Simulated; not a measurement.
# Charge state 0 of Hf_Al in Al2O3 (R-3c)

One charge state (0) of a substitutional impurity in Al2O3 (R-3c), run in a cell of 80 host atoms with 1 Al taken out and 1 Hf put in.

Method: plane-wave PAW DFT, PBEsol; relaxation and single points of a defect supercell.

## (1) The starting structure

The cell holds 80 atoms: 31 Al, 1 Hf and 48 O. Its edges and angles: a = 10.278 Å, b = 10.278 Å, c = 10.278 Å, α = 55.3°, β = 55.3°, γ = 55.3°. It derives from Al2O3 (space group R-3c). Nearest the centre at fractional (0.426, 0.426, 0.426): Hf2 at 0.00 Å, O49 at 1.86 Å, O20 at 1.86 Å, O26 at 1.86 Å, O47 at 1.97 Å, O25 at 1.97 Å, O18 at 1.97 Å, Al1 at 2.66 Å.

Known beforehand: the electronic dielectric constant, (3.29, 3.29, 3.26), and the static one, (9.66, 9.66, 11.75), from a response run on this crystal (DFPT, PBEsol) at that run's own cell.

The cell's shortest repeat is 9.5 Å.

The run is spin-polarised, with the moment locked to 1 μB.

## (2) Relaxing the atoms, PBEsol

Each atom starts 0.05 Å or so off its site in a random direction: a symmetric start keeps its symmetry, and would miss off-centre moves and Jahn–Teller distortions. Forces are taken at one point at (¼, ¼, ¼). The electron count is odd, so at least one spin is unpaired; this run locks the moment at 1 μB.

The input, q0_M1.relax/input.yaml:

```yaml
crystal:
  lattice:
    - [4.77330533, 2.75586912, 8.67524507]
    - [-4.77330533, 2.75586912, 8.67524507]
    - [0.0, -5.51173823, 8.67524507]
  atoms:
    - { symbol: Al, position: [0.3239766, 0.3239766, 0.3239766] }
    - { symbol: Hf, position: [0.4260234, 0.4260234, 0.4260234] }
    - { symbol: Al, position: [0.0739766, 0.0739766, 0.0739766] }
    - { symbol: Al, position: [0.1760234, 0.1760234, 0.1760234] }
    - { symbol: O, position: [0.22208415, 0.02791585, 0.375] }
    - { symbol: O, position: [0.47208415, 0.125, 0.27791585] }
    - { symbol: O, position: [0.02791585, 0.375, 0.22208415] }
    - { symbol: O, position: [0.375, 0.22208415, 0.02791585] }
    - { symbol: O, position: [0.125, 0.27791585, 0.47208415] }
    - { symbol: O, position: [0.27791585, 0.47208415, 0.125] }
    - { symbol: Al, position: [0.3239766, 0.3239766, 0.8239766] }
    - { symbol: Al, position: [0.4260234, 0.4260234, 0.9260234] }
    - { symbol: Al, position: [0.0739766, 0.0739766, 0.5739766] }
    - { symbol: Al, position: [0.1760234, 0.1760234, 0.6760234] }
    - { symbol: O, position: [0.22208415, 0.02791585, 0.875] }
    - { symbol: O, position: [0.47208415, 0.125, 0.77791585] }
    - { symbol: O, position: [0.02791585, 0.375, 0.72208415] }
    - { symbol: O, position: [0.375, 0.22208415, 0.52791585] }
    - { symbol: O, position: [0.125, 0.27791585, 0.97208415] }
    - { symbol: O, position: [0.27791585, 0.47208415, 0.625] }
    - { symbol: Al, position: [0.3239766, 0.8239766, 0.3239766] }
    - { symbol: Al, position: [0.4260234, 0.9260234, 0.4260234] }
    - { symbol: Al, position: [0.0739766, 0.5739766, 0.0739766] }
    - { symbol: Al, position: [0.1760234, 0.6760234, 0.1760234] }
    - { symbol: O, position: [0.22208415, 0.52791585, 0.375] }
    - { symbol: O, position: [0.47208415, 0.625, 0.27791585] }
    - { symbol: O, position: [0.02791585, 0.875, 0.22208415] }
    - { symbol: O, position: [0.375, 0.72208415, 0.02791585] }
    - { symbol: O, position: [0.125, 0.77791585, 0.47208415] }
    - { symbol: O, position: [0.27791585, 0.97208415, 0.125] }
    - { symbol: Al, position: [0.3239766, 0.8239766, 0.8239766] }
    - { symbol: Al, position: [0.4260234, 0.9260234, 0.9260234] }
    - { symbol: Al, position: [0.0739766, 0.5739766, 0.5739766] }
    - { symbol: Al, position: [0.1760234, 0.6760234, 0.6760234] }
    - { symbol: O, position: [0.22208415, 0.52791585, 0.875] }
    - { symbol: O, position: [0.47208415, 0.625, 0.77791585] }
    - { symbol: O, position: [0.02791585, 0.875, 0.72208415] }
    - { symbol: O, position: [0.375, 0.72208415, 0.52791585] }
    - { symbol: O, position: [0.125, 0.77791585, 0.97208415] }
    - { symbol: O, position: [0.27791585, 0.97208415, 0.625] }
    - { symbol: Al, position: [0.8239766, 0.3239766, 0.3239766] }
    - { symbol: Al, position: [0.9260234, 0.4260234, 0.4260234] }
    - { symbol: Al, position: [0.5739766, 0.0739766, 0.0739766] }
    - { symbol: Al, position: [0.6760234, 0.1760234, 0.1760234] }
    - { symbol: O, position: [0.72208415, 0.02791585, 0.375] }
    - { symbol: O, position: [0.97208415, 0.125, 0.27791585] }
    - { symbol: O, position: [0.52791585, 0.375, 0.22208415] }
    - { symbol: O, position: [0.875, 0.22208415, 0.02791585] }
    - { symbol: O, position: [0.625, 0.27791585, 0.47208415] }
    - { symbol: O, position: [0.77791585, 0.47208415, 0.125] }
    - { symbol: Al, position: [0.8239766, 0.3239766, 0.8239766] }
    - { symbol: Al, position: [0.9260234, 0.4260234, 0.9260234] }
    - { symbol: Al, position: [0.5739766, 0.0739766, 0.5739766] }
    - { symbol: Al, position: [0.6760234, 0.1760234, 0.6760234] }
    - { symbol: O, position: [0.72208415, 0.02791585, 0.875] }
    - { symbol: O, position: [0.97208415, 0.125, 0.77791585] }
    - { symbol: O, position: [0.52791585, 0.375, 0.72208415] }
    - { symbol: O, position: [0.875, 0.22208415, 0.52791585] }
    - { symbol: O, position: [0.625, 0.27791585, 0.97208415] }
    - { symbol: O, position: [0.77791585, 0.47208415, 0.625] }
    - { symbol: Al, position: [0.8239766, 0.8239766, 0.3239766] }
    - { symbol: Al, position: [0.9260234, 0.9260234, 0.4260234] }
    - { symbol: Al, position: [0.5739766, 0.5739766, 0.0739766] }
    - { symbol: Al, position: [0.6760234, 0.6760234, 0.1760234] }
    - { symbol: O, position: [0.72208415, 0.52791585, 0.375] }
    - { symbol: O, position: [0.97208415, 0.625, 0.27791585] }
    - { symbol: O, position: [0.52791585, 0.875, 0.22208415] }
    - { symbol: O, position: [0.875, 0.72208415, 0.02791585] }
    - { symbol: O, position: [0.625, 0.77791585, 0.47208415] }
    - { symbol: O, position: [0.77791585, 0.97208415, 0.125] }
    - { symbol: Al, position: [0.8239766, 0.8239766, 0.8239766] }
    - { symbol: Al, position: [0.9260234, 0.9260234, 0.9260234] }
    - { symbol: Al, position: [0.5739766, 0.5739766, 0.5739766] }
    - { symbol: Al, position: [0.6760234, 0.6760234, 0.6760234] }
    - { symbol: O, position: [0.72208415, 0.52791585, 0.875] }
    - { symbol: O, position: [0.97208415, 0.625, 0.77791585] }
    - { symbol: O, position: [0.52791585, 0.875, 0.72208415] }
    - { symbol: O, position: [0.875, 0.72208415, 0.52791585] }
    - { symbol: O, position: [0.625, 0.77791585, 0.97208415] }
    - { symbol: O, position: [0.77791585, 0.97208415, 0.625] }
  host:
    repeats: [2, 2, 2]
    atoms:
      - { symbol: Al, position: [0.6479532, 0.6479532, 0.6479532] }
      - { symbol: Al, position: [0.8520468, 0.8520468, 0.8520468] }
      # ... 8 more atoms of the perfect host
basis:
  ecutwfc: 420
  xc_grid: 2
hamiltonian:
  xc: pbesol
  pseudopotentials: { kind: paw, paw: { folder: soft_1 }, xc_functional: pbe }
kpoints:
  mp_grid: { grid: [1, 1, 1], shift: [0.25, 0.25, 0.25] }
magnetization:
  spin_polarized: true
  initial_magnetization: 1
  spin_locking: { lock_magnetization: hard }
scf:
  occupations: { method: fixed }
  max_iter: 100
output:
  forces: true
  charged_corrections:
    epsilon: [3.29, 3.29, 3.26]
    static_epsilon: [9.66, 9.66, 11.75]
    defect_position: [0.426023, 0.426023, 0.426023]
relax:
  f_tol: 0.02
  max_steps: 80
  random_displacement: { amplitude: 0.05, seed: 2022 }
checkpoint:
  write: "../q0_M1.relax.run"
  compress: false
  write_wavefunctions: true
  write_every: 100000
```

The run is started by

```bash
dft run input.yaml --threads 4 --pin off --max-ram 7536MiB --backend cpu --events-out ev --progress --plain --runs-dir out
```

Numbers of over 12 decimals in the logs are rounded to 6 here.

The program printed:

```text
[... repeated set-up lines and file paths are left out, and long positions are rounded to six places ...]
Engine: dft, aarch64-unknown-linux-gnu
Pseudopotentials: kind: paw
Pseudopotential: Al, paw, valence charge 3, recommended cutoff 420 eV (normal), soft_1/Al.paw
Pseudopotential: Hf, paw, valence charge 26, recommended cutoff 420 eV (normal), soft_1/Hf.paw
Pseudopotential: O, paw, valence charge 6, recommended cutoff 420 eV (normal), soft_1/O.paw
Functional definition: PBEsol
  exchange = pbesol_x
  correlation = pbesol_c
Crystal: 80 atoms, lattice volume = 684.717 Å³
Basis set: ecut = 420 eV, 13355 PW (Γ), exchange–correlation on 144×144×144 points (8 copies of the dense FFT grid, shifted against one another)
Bands: 284, of which v1, the nominal top of the filled ones, is band 204 counted from 1 (203 counted from 0)
Symmetry: 1 space group operations
k-points: 1
Non-local potential: Al, projectors of the file, l = 0: 2, l = 1: 2, l = 2: 1
Non-local potential: Hf, projectors of the file, l = 0: 3, l = 1: 2, l = 2: 2, l = 3: 3
Non-local potential: O, projectors of the file, l = 0: 2, l = 1: 2, l = 2: 1
PAW form: soft (Blöchl's): semilocal exchange-correlation on the pseudo side does not see the compensation charge
PAW frozen core: Al, regenerated for the run's functional, and the local potential with it (the file was generated under x = pbe(κ = 0.804, μ = 0.219515), c = pbe(β = 0.066725))
PAW frozen core: Hf, regenerated for the run's functional, and the local potential with it (the file was generated under x = pbe(κ = 0.804, μ = 0.219515), c = pbe(β = 0.066725))
PAW frozen core: O, regenerated for the run's functional, and the local potential with it (the file was generated under x = pbe(κ = 0.804, μ = 0.219515), c = pbe(β = 0.066725))
PAW one-centre angular grid: Al, 110 points (default); XC on 64 Gauss nodes
PAW one-centre angular grid: Hf, 590 points (default); XC on 64 Gauss nodes
PAW one-centre angular grid: O, 110 points (default); XC on 64 Gauss nodes
Initial density: superposition of atomic densities (chi_scale 0.1, normalization cell, long waves kept (reshape's long-wave potential 0.74 eV rms))
Starting moments: Σ|m| = 1 μB on 80 of 80 sites
Initial wavefunctions: pseudopotential atomic-orbital guess
Functional: x = pbesol(κ = 0.804, μ = 0.123457), c = pbesol(β = 0.046)
SCF iter   1: F=—  HF=-58966.566884 eV  |F-HF|=—  |Δ(HF+E_count)|=         —  Δρ=7.81e-2 (↑7.75e-2 ↓7.81e-2)  dr2=4.47e2  dr2_m=1.29e-1  M=1.000 μB ∫|m|=1.013 μB  β_m=0.30  ethr=3.10e-3  ⟨swp⟩=5.0  Hψ=1842  notcnv=0  defer=156
preconditioner: auto → Resta (q_TF=auto, 2.502 Å⁻¹)  ε∞=3.5  [insulator: Δε(μ)=0.017 eV  Ē_g=17.762 eV  n_scr=174 (ndim 8)  ℏωp=27.8 eV  f_vac=0.000  ε∞_Penn≈3.5]
spin=Collinear: Resta preconditioning applied to the charge; magnetization (m = ρ↑ − ρ↓) channel mixes plain (no charge-response kernel on spin).
SCF iter   2: F=—  HF=-58909.899677 eV  |F-HF|=—  |Δ(HF+E_count)|=    5.67e1  Δρ=3.62e-2 (↑3.61e-2 ↓3.62e-2)  dr2=3.81e1  dr2_m=2.36e-1  M=1.000 μB ∫|m|=1.057 μB  β_m=0.34  ethr=3.10e-3  ⟨swp⟩=4.0  Hψ=1312  notcnv=0  defer=156
SCF iter   3: F=—  HF=-58899.640563 eV  |F-HF|=—  |Δ(HF+E_count)|=    1.03e1  Δρ=1.97e-2 (↑1.97e-2 ↓1.91e-2)  dr2=9.54e0  dr2_m=7.90e-2  M=1.000 μB ∫|m|=1.040 μB  β_m=0.41  ethr=3.10e-3  ⟨swp⟩=2.0  Hψ=916  notcnv=0  defer=155
SCF iter   4: F=—  HF=-58897.871096 eV  |F-HF|=—  |Δ(HF+E_count)|=    1.77e0  Δρ=1.23e-2 (↑1.23e-2 ↓9.64e-3)  dr2=1.98e0  dr2_m=1.21e-1  M=1.000 μB ∫|m|=1.040 μB  β_m=0.57  ethr=2.34e-3  ⟨swp⟩=3.0  Hψ=919  notcnv=0  defer=156
SCF iter   5: F=—  HF=-58897.718158 eV  |F-HF|=—  |Δ(HF+E_count)|=   1.53e-1  Δρ=4.72e-3 (↑4.60e-3 ↓4.72e-3)  dr2=5.15e-1  dr2_m=1.71e-3  M=1.000 μB ∫|m|=1.018 μB  β_m=0.60  ethr=4.87e-4  ⟨swp⟩=3.5  Hψ=919  notcnv=0  defer=155
SCF iter   6: F=—  HF=-58897.649830 eV  |F-HF|=—  |Δ(HF+E_count)|=   6.83e-2  Δρ=2.36e-3 (↑2.36e-3 ↓2.03e-3)  dr2=4.78e-2  dr2_m=1.48e-2  M=1.000 μB ∫|m|=1.030 μB  β_m=0.57  ethr=1.26e-4  ⟨swp⟩=3.0  Hψ=915  notcnv=0  defer=157
SCF iter   7: F=—  HF=-58897.652050 eV  |F-HF|=—  |Δ(HF+E_count)|=   2.22e-3  Δρ=2.59e-3 (↑2.59e-3 ↓1.14e-3)  dr2=5.07e-2  dr2_m=1.55e-2  M=1.000 μB ∫|m|=1.029 μB  β_m=0.78  ethr=1.17e-5  ⟨swp⟩=3.0  Hψ=831  notcnv=0  defer=157
SCF iter   8: F=—  HF=-58897.658763 eV  |F-HF|=—  |Δ(HF+E_count)|=   6.71e-3  Δρ=1.58e-3 (↑1.58e-3 ↓4.48e-4)  dr2=2.78e-2  dr2_m=4.52e-3  M=1.000 μB ∫|m|=1.037 μB  β_m=0.65  ethr=1.17e-5  ⟨swp⟩=4.0  Hψ=836  notcnv=0  defer=157
SCF iter   9: F=—  HF=-58897.657328 eV  |F-HF|=—  |Δ(HF+E_count)|=   1.44e-3  Δρ=3.62e-4 (↑3.62e-4 ↓1.21e-4)  dr2=1.02e-3  dr2_m=2.23e-4  M=1.000 μB ∫|m|=1.035 μB  β_m=0.76  ethr=6.83e-6  ⟨swp⟩=3.0  Hψ=827  notcnv=0  defer=157
SCF iter  10: F=—  HF=-58897.657860 eV  |F-HF|=—  |Δ(HF+E_count)|=   5.32e-4  Δρ=1.66e-4 (↑1.66e-4 ↓7.14e-5)  dr2=2.25e-4  dr2_m=4.10e-5  M=1.000 μB ∫|m|=1.035 μB  β_m=0.79  ethr=2.51e-7  ⟨swp⟩=2.0  Hψ=977  notcnv=0  defer=157
SCF iter  11: F=—  HF=-58897.657877 eV  |F-HF|=—  |Δ(HF+E_count)|=   1.63e-5  Δρ=5.67e-5 (↑5.67e-5 ↓1.45e-5)  dr2=2.57e-5  dr2_m=5.21e-6  M=1.000 μB ∫|m|=1.035 μB  β_m=0.90  ethr=5.54e-8  ⟨swp⟩=2.0  Hψ=798  notcnv=0  defer=157
SCF iter  12: F=—  HF=-58897.657883 eV  |F-HF|=—  |Δ(HF+E_count)|=   5.94e-6  Δρ=3.11e-5 (↑3.11e-5 ↓1.07e-5)  dr2=1.90e-5  dr2_m=1.22e-6  M=1.000 μB ∫|m|=1.035 μB  β_m=0.89  ethr=2.46e-9  ⟨swp⟩=4.0  Hψ=1394  notcnv=0
SCF iter  13: F=—  HF=-58897.657882 eV  |F-HF|=—  |Δ(HF+E_count)|=   5.73e-7  Δρ=1.89e-5 (↑1.89e-5 ↓9.50e-6)  dr2=6.37e-6  dr2_m=4.03e-7  M=1.000 μB ∫|m|=1.035 μB  β_m=0.75  ethr=2.46e-9  ⟨swp⟩=2.0  Hψ=1697  notcnv=0
SCF iter  14: F=—  HF=-58897.657881 eV  |F-HF|=—  |Δ(HF+E_count)|=   6.30e-7  Δρ=6.33e-6 (↑6.33e-6 ↓3.16e-6)  dr2=7.50e-7  dr2_m=4.64e-8  M=1.000 μB ∫|m|=1.035 μB  β_m=0.81  ethr=1.57e-9  ⟨swp⟩=3.0  Hψ=1041  notcnv=0
SCF iter  15: F=-58897.657881 eV  HF=-58897.657881 eV  |F-HF|=7.44e-8  |Δ(HF+E_count)|=   6.51e-8  Δρ=2.33e-6 (↑2.33e-6 ↓8.40e-7)  dr2=9.78e-8  dr2_m=7.53e-9  M=1.000 μB ∫|m|=1.035 μB  ethr=1.84e-10  ⟨swp⟩=2.0  Hψ=983  notcnv=0
SCF 1 converged in 15 iterations: F = -58897.657881 eV  dr2 = 9.78e-8
  greatest PAW one-centre occupation: 0.999 electrons in one spin orbital (limit 2), on the Hf atom at site 1 (counted from 0), in its partial waves of l = 0
relax step   1: F+E_penalty+E_count = -58897.65788135 eV  Δ(F+E_penalty+E_count) = +0.000e0 eV  max|allowed force component| = 4.221e0 eV/Å  Δτ_max = 0.0000 Å  (15 SCF iters, dr2 threshold 1.00e-5 eV, accepted)
[... the SCF cycles and remarks between the steps are left out from here to the last step ...]
relax step   2: F+E_penalty+E_count = -58900.58034577 eV  Δ(F+E_penalty+E_count) = -2.922e0 eV  max|allowed force component| = 1.642e0 eV/Å  Δτ_max = 0.1257 Å  (9 SCF iters, dr2 threshold 1.00e-4 eV, accepted)
relax step   3: F+E_penalty+E_count = -58901.76347419 eV  Δ(F+E_penalty+E_count) = -1.183e0 eV  max|allowed force component| = 2.718e-1 eV/Å  Δτ_max = 0.2000 Å  (8 SCF iters, dr2 threshold 1.00e-4 eV, accepted)
relax step   4: F+E_penalty+E_count = -58901.79901189 eV  Δ(F+E_penalty+E_count) = -3.554e-2 eV  max|allowed force component| = 1.466e-1 eV/Å  Δτ_max = 0.0507 Å  (7 SCF iters, dr2 threshold 4.62e-6 eV, accepted)
relax step   5: F+E_penalty+E_count = -58901.80383426 eV  Δ(F+E_penalty+E_count) = -4.822e-3 eV  max|allowed force component| = 1.393e-2 eV/Å  Δτ_max = 0.0144 Å  (7 SCF iters, dr2 threshold 1.34e-6 eV, accepted)
iter 1 solved again at ethr=2.63e-11 eV; its pass at ethr=3.10e-3 eV (dr2=1.07e-7 eV) is discarded
SCF iter   1: F=—  HF=-58901.803834 eV  |F-HF|=—  |Δ(HF+E_count)|=         —  Δρ=2.18e-6 (↑2.15e-6 ↓2.18e-6)  dr2=1.07e-7  dr2_m=1.52e-9  M=1.000 μB ∫|m|=1.042 μB  β_m=0.30  ethr=2.63e-11  ⟨swp⟩=2.0  Hψ=1291  notcnv=0  defer=152
iter 2 did not close the SCF: its close was put off for a magnetic moment that had not settled (scf_convergence_deferred on its scf_iter line)
SCF iter   2: F=-58901.803834 eV  HF=-58901.803834 eV  |F-HF|=4.42e-9  |Δ(HF+E_count)|=   1.09e-8  Δρ=1.66e-6 (↑1.56e-6 ↓1.66e-6)  dr2=6.07e-8  dr2_m=9.01e-10  M=1.000 μB ∫|m|=1.042 μB  β_m=0.65  ethr=2.46e-11  ⟨swp⟩=2.0  Hψ=1397  notcnv=0
SCF iter   3: F=-58901.803834 eV  HF=-58901.803834 eV  |F-HF|=7.52e-9  |Δ(HF+E_count)|=   1.83e-8  Δρ=5.86e-7 (↑5.86e-7 ↓4.89e-7)  dr2=6.84e-9  dr2_m=1.13e-10  M=1.000 μB ∫|m|=1.042 μB  ethr=1.49e-11  ⟨swp⟩=1.0  Hψ=1397  notcnv=0
SCF 6 converged in 3 iterations: F = -58901.803834 eV  dr2 = 6.84e-9
relax step   6: F+E_penalty+E_count = -58901.80383429 eV  Δ(F+E_penalty+E_count) = -2.078e-8 eV  max|allowed force component| = 1.331e-2 eV/Å  Δτ_max = 0.0000 Å  (3 SCF iters, accepted)
NSCF: frozen V_eff on 1 k-points
the band table was solved once a step of the walk had ended and its energy, with any forces and stress, was formed, with the checks that follow a solve (2831 applications of the Hamiltonian). They found nothing against the state; [...]
SCF converged after 3 iterations
Magnetization: 1.0000 μB (204.0000 up, 203.0000 down)
Absolute magnetization: 1.0506 μB (∫|ρ↑−ρ↓|, with the PAW one-centre terms)
Spin contamination: 0.0013 ħ² per cell (⟨S²⟩ above its minimum at these occupations)
Per-site moments (μB) at R_I (Å): [(0.000856716, 0.768980), (0.194079, 0.826282), (0.000868021, 0.766368), [... 77 left out ...]
Free energy (F): -58901.803834 eV
Harris-Foulkes:  -58901.803834 eV  (|F-HF|=7.52e-9)
Internal energy: -58901.803834 eV  (E = F + TS)
E sigma→0 (E₀):  -58901.803834 eV
Fermi energy:    13.734151 (↑ 13.734151, ↓ 7.923960) eV
--- Per-component energies (eV) ---
  E_band       = 400.639724
  E_kinetic    = 9494.784112
  E_local      = -25232.815452  (includes V_loc(G=0)·N_el)
  E_nonlocal   = 2891.825950
  E_hartree    = 10593.970737
  E_xc         = -4911.480759
  E_vxc        = -5645.254524  (∫ρ·V_xc dr)
  E_paw        = -29305.612428  (= ΣΔE_a)
  E_vpaw       = -2295.884051  (= ΣTr[D̂ρ^β])
  E_aug_tail   = 0.038185  (compensation charges beyond the density's cutoff)
  E_ewald      = -22436.052367
  E_core_change = 3.538187  (= ΣΔE_core)
  E_smearing   = -0.000000  (= −TS)
  E_closure    = -0.000000  (closes the sum)
  Σ components = -58901.803834   (vs F -58901.803834, Δ=0.00e0)
--- Forces (eV/Å), atoms counted from 1 ---
  atom   1  Al     0.00101043     0.00171967    -0.01005973
  atom   2  Hf    -0.00158823     0.00152618     0.01331426
  [... 15 atoms left out ...]
  atom  18  O     -0.00809077     0.00868242     0.00771529
  [... 1 atom left out ...]
  atom  20  O      0.00165201     0.00005029     0.00398220
  [... 4 atoms left out ...]
  atom  25  O      0.00986893    -0.00084456     0.00592649
  atom  26  O      0.00274147    -0.00545218     0.00258788
  [... 20 atoms left out ...]
  atom  47  O     -0.00458733    -0.00889609     0.00604230
  [... 1 atom left out ...]
  atom  49  O     -0.00199441    -0.00248695     0.00408290
  [... 3 atoms left out ...]
  atom  53  Al     0.00778015    -0.00145271    -0.00444094
  [... 9 atoms left out ...]
  atom  63  Al    -0.00167256     0.00809460    -0.00319110
  [... 17 atoms left out ...]
  max |Σ_I F_I| component: 1.30e-5 eV/Å
--- Band table (eV) ---
  k-point 0 ↑: bands = ["-50.7981", "-20.0078", "-20.0073", "-19.6172", [... 276 left out ...] "20.7882", "20.9229", "20.9928", "21.0061"]
  k-point 0 ↓: bands = ["-50.6054", "-19.8355", "-19.8345", "-19.1522", [... 276 left out ...] "20.8322", "20.9355", "21.0194", "21.0411"]
--- Relaxed structure (6 steps of the walk, 6 accepted, 0 SCFs on fresh bases) ---
  F+E_penalty+E_count = -58901.80383429 eV   max|allowed force component| = 1.331e-2 eV/Å
  atoms:
    - { symbol: Al, position: [0.325892, 0.324138, 0.325593] }
    - { symbol: Hf, position: [0.433917, 0.432138, 0.433580] }
    [... 15 atoms left out ...]
    - { symbol: O, position: [0.379293, 0.208956, 0.533012] }
    [... 1 atom left out ...]
    - { symbol: O, position: [0.254818, 0.470214, 0.650317] }
    [... 4 atoms left out ...]
    - { symbol: O, position: [0.210753, 0.531562, 0.378952] }
    - { symbol: O, position: [0.471970, 0.648915, 0.254470] }
    [... 20 atoms left out ...]
    - { symbol: O, position: [0.533312, 0.377528, 0.210427] }
    [... 1 atom left out ...]
    - { symbol: O, position: [0.650659, 0.253062, 0.471637] }
    [... 3 atoms left out ...]
    - { symbol: Al, position: [0.580067, 0.061754, 0.576937] }
    [... 9 atoms left out ...]
    - { symbol: Al, position: [0.577231, 0.578309, 0.063210] }
    [... 17 atoms left out ...]
```

It took 1.9 min on 4 threads of Arm Neoverse V2, shared host; peak memory 2.4 GiB.

Relaxation path:

| step | energy less that of the first step (eV) | largest force component (eV/Å) |
| --- | --- | --- |
| 1 | 0.0000 | 4.2214 |
| 2 | -2.9225 | 1.6422 |
| 3 | -4.1056 | 0.2718 |
| 4 | -4.1411 | 0.1466 |
| 5 | -4.1460 | 0.0139 |
| 6 | -4.1460 | 0.0133 |

The atoms that moved most (Å, from the sites as typed, ahead of the random displacement, the mean shift of all atoms taken out):

| atom | dx | dy | dz | length |
| --- | --- | --- | --- | --- |
| O26 | -0.123 | 0.198 | 0.002 | 0.233 |
| O49 | 0.233 | 0.008 | 0.002 | 0.233 |
| O20 | -0.110 | -0.205 | 0.002 | 0.233 |
| Hf2 | 0.000 | 0.000 | 0.186 | 0.186 |
| O18 | 0.075 | -0.049 | -0.033 | 0.096 |
| O47 | 0.005 | 0.089 | -0.033 | 0.095 |
| O25 | -0.080 | -0.040 | -0.033 | 0.095 |
| Al33 | -0.065 | -0.053 | -0.029 | 0.089 |

The largest force component ends at 0.0133 eV/Å, within the tolerance of 0.02 eV/Å. The energy fell by 4.15 eV, counted from the randomly displaced start.

Neighbours of Hf2 at the end:

| atom | distance (Å) |
| --- | --- |
| O49 | 2.003 |
| O20 | 2.003 |
| O26 | 2.003 |
| O47 | 2.183 |
| O25 | 2.183 |
| O18 | 2.183 |
| Al1 | 2.811 |
| Al63 | 2.925 |
| Al53 | 2.925 |
| Al33 | 2.925 |

(Continued in part 2 of 2.)

[Logs are printed without paths, hosts, clocks, repeated set-up lines and the standing remarks that a program may print on its own settings, such as how far it seeks lower states.]

[Hosts, paths, dates, database ids (printed as entryN), source tags and the programs' standing remarks are cut or masked in the printed files.]

[A defect's name tells the site on which it was built; relaxed atoms can leave that site.]

[For some hosts the program warned that the k-mesh of the response run may be too coarse for force constants and the static dielectric constant; such warnings are not shown here.]
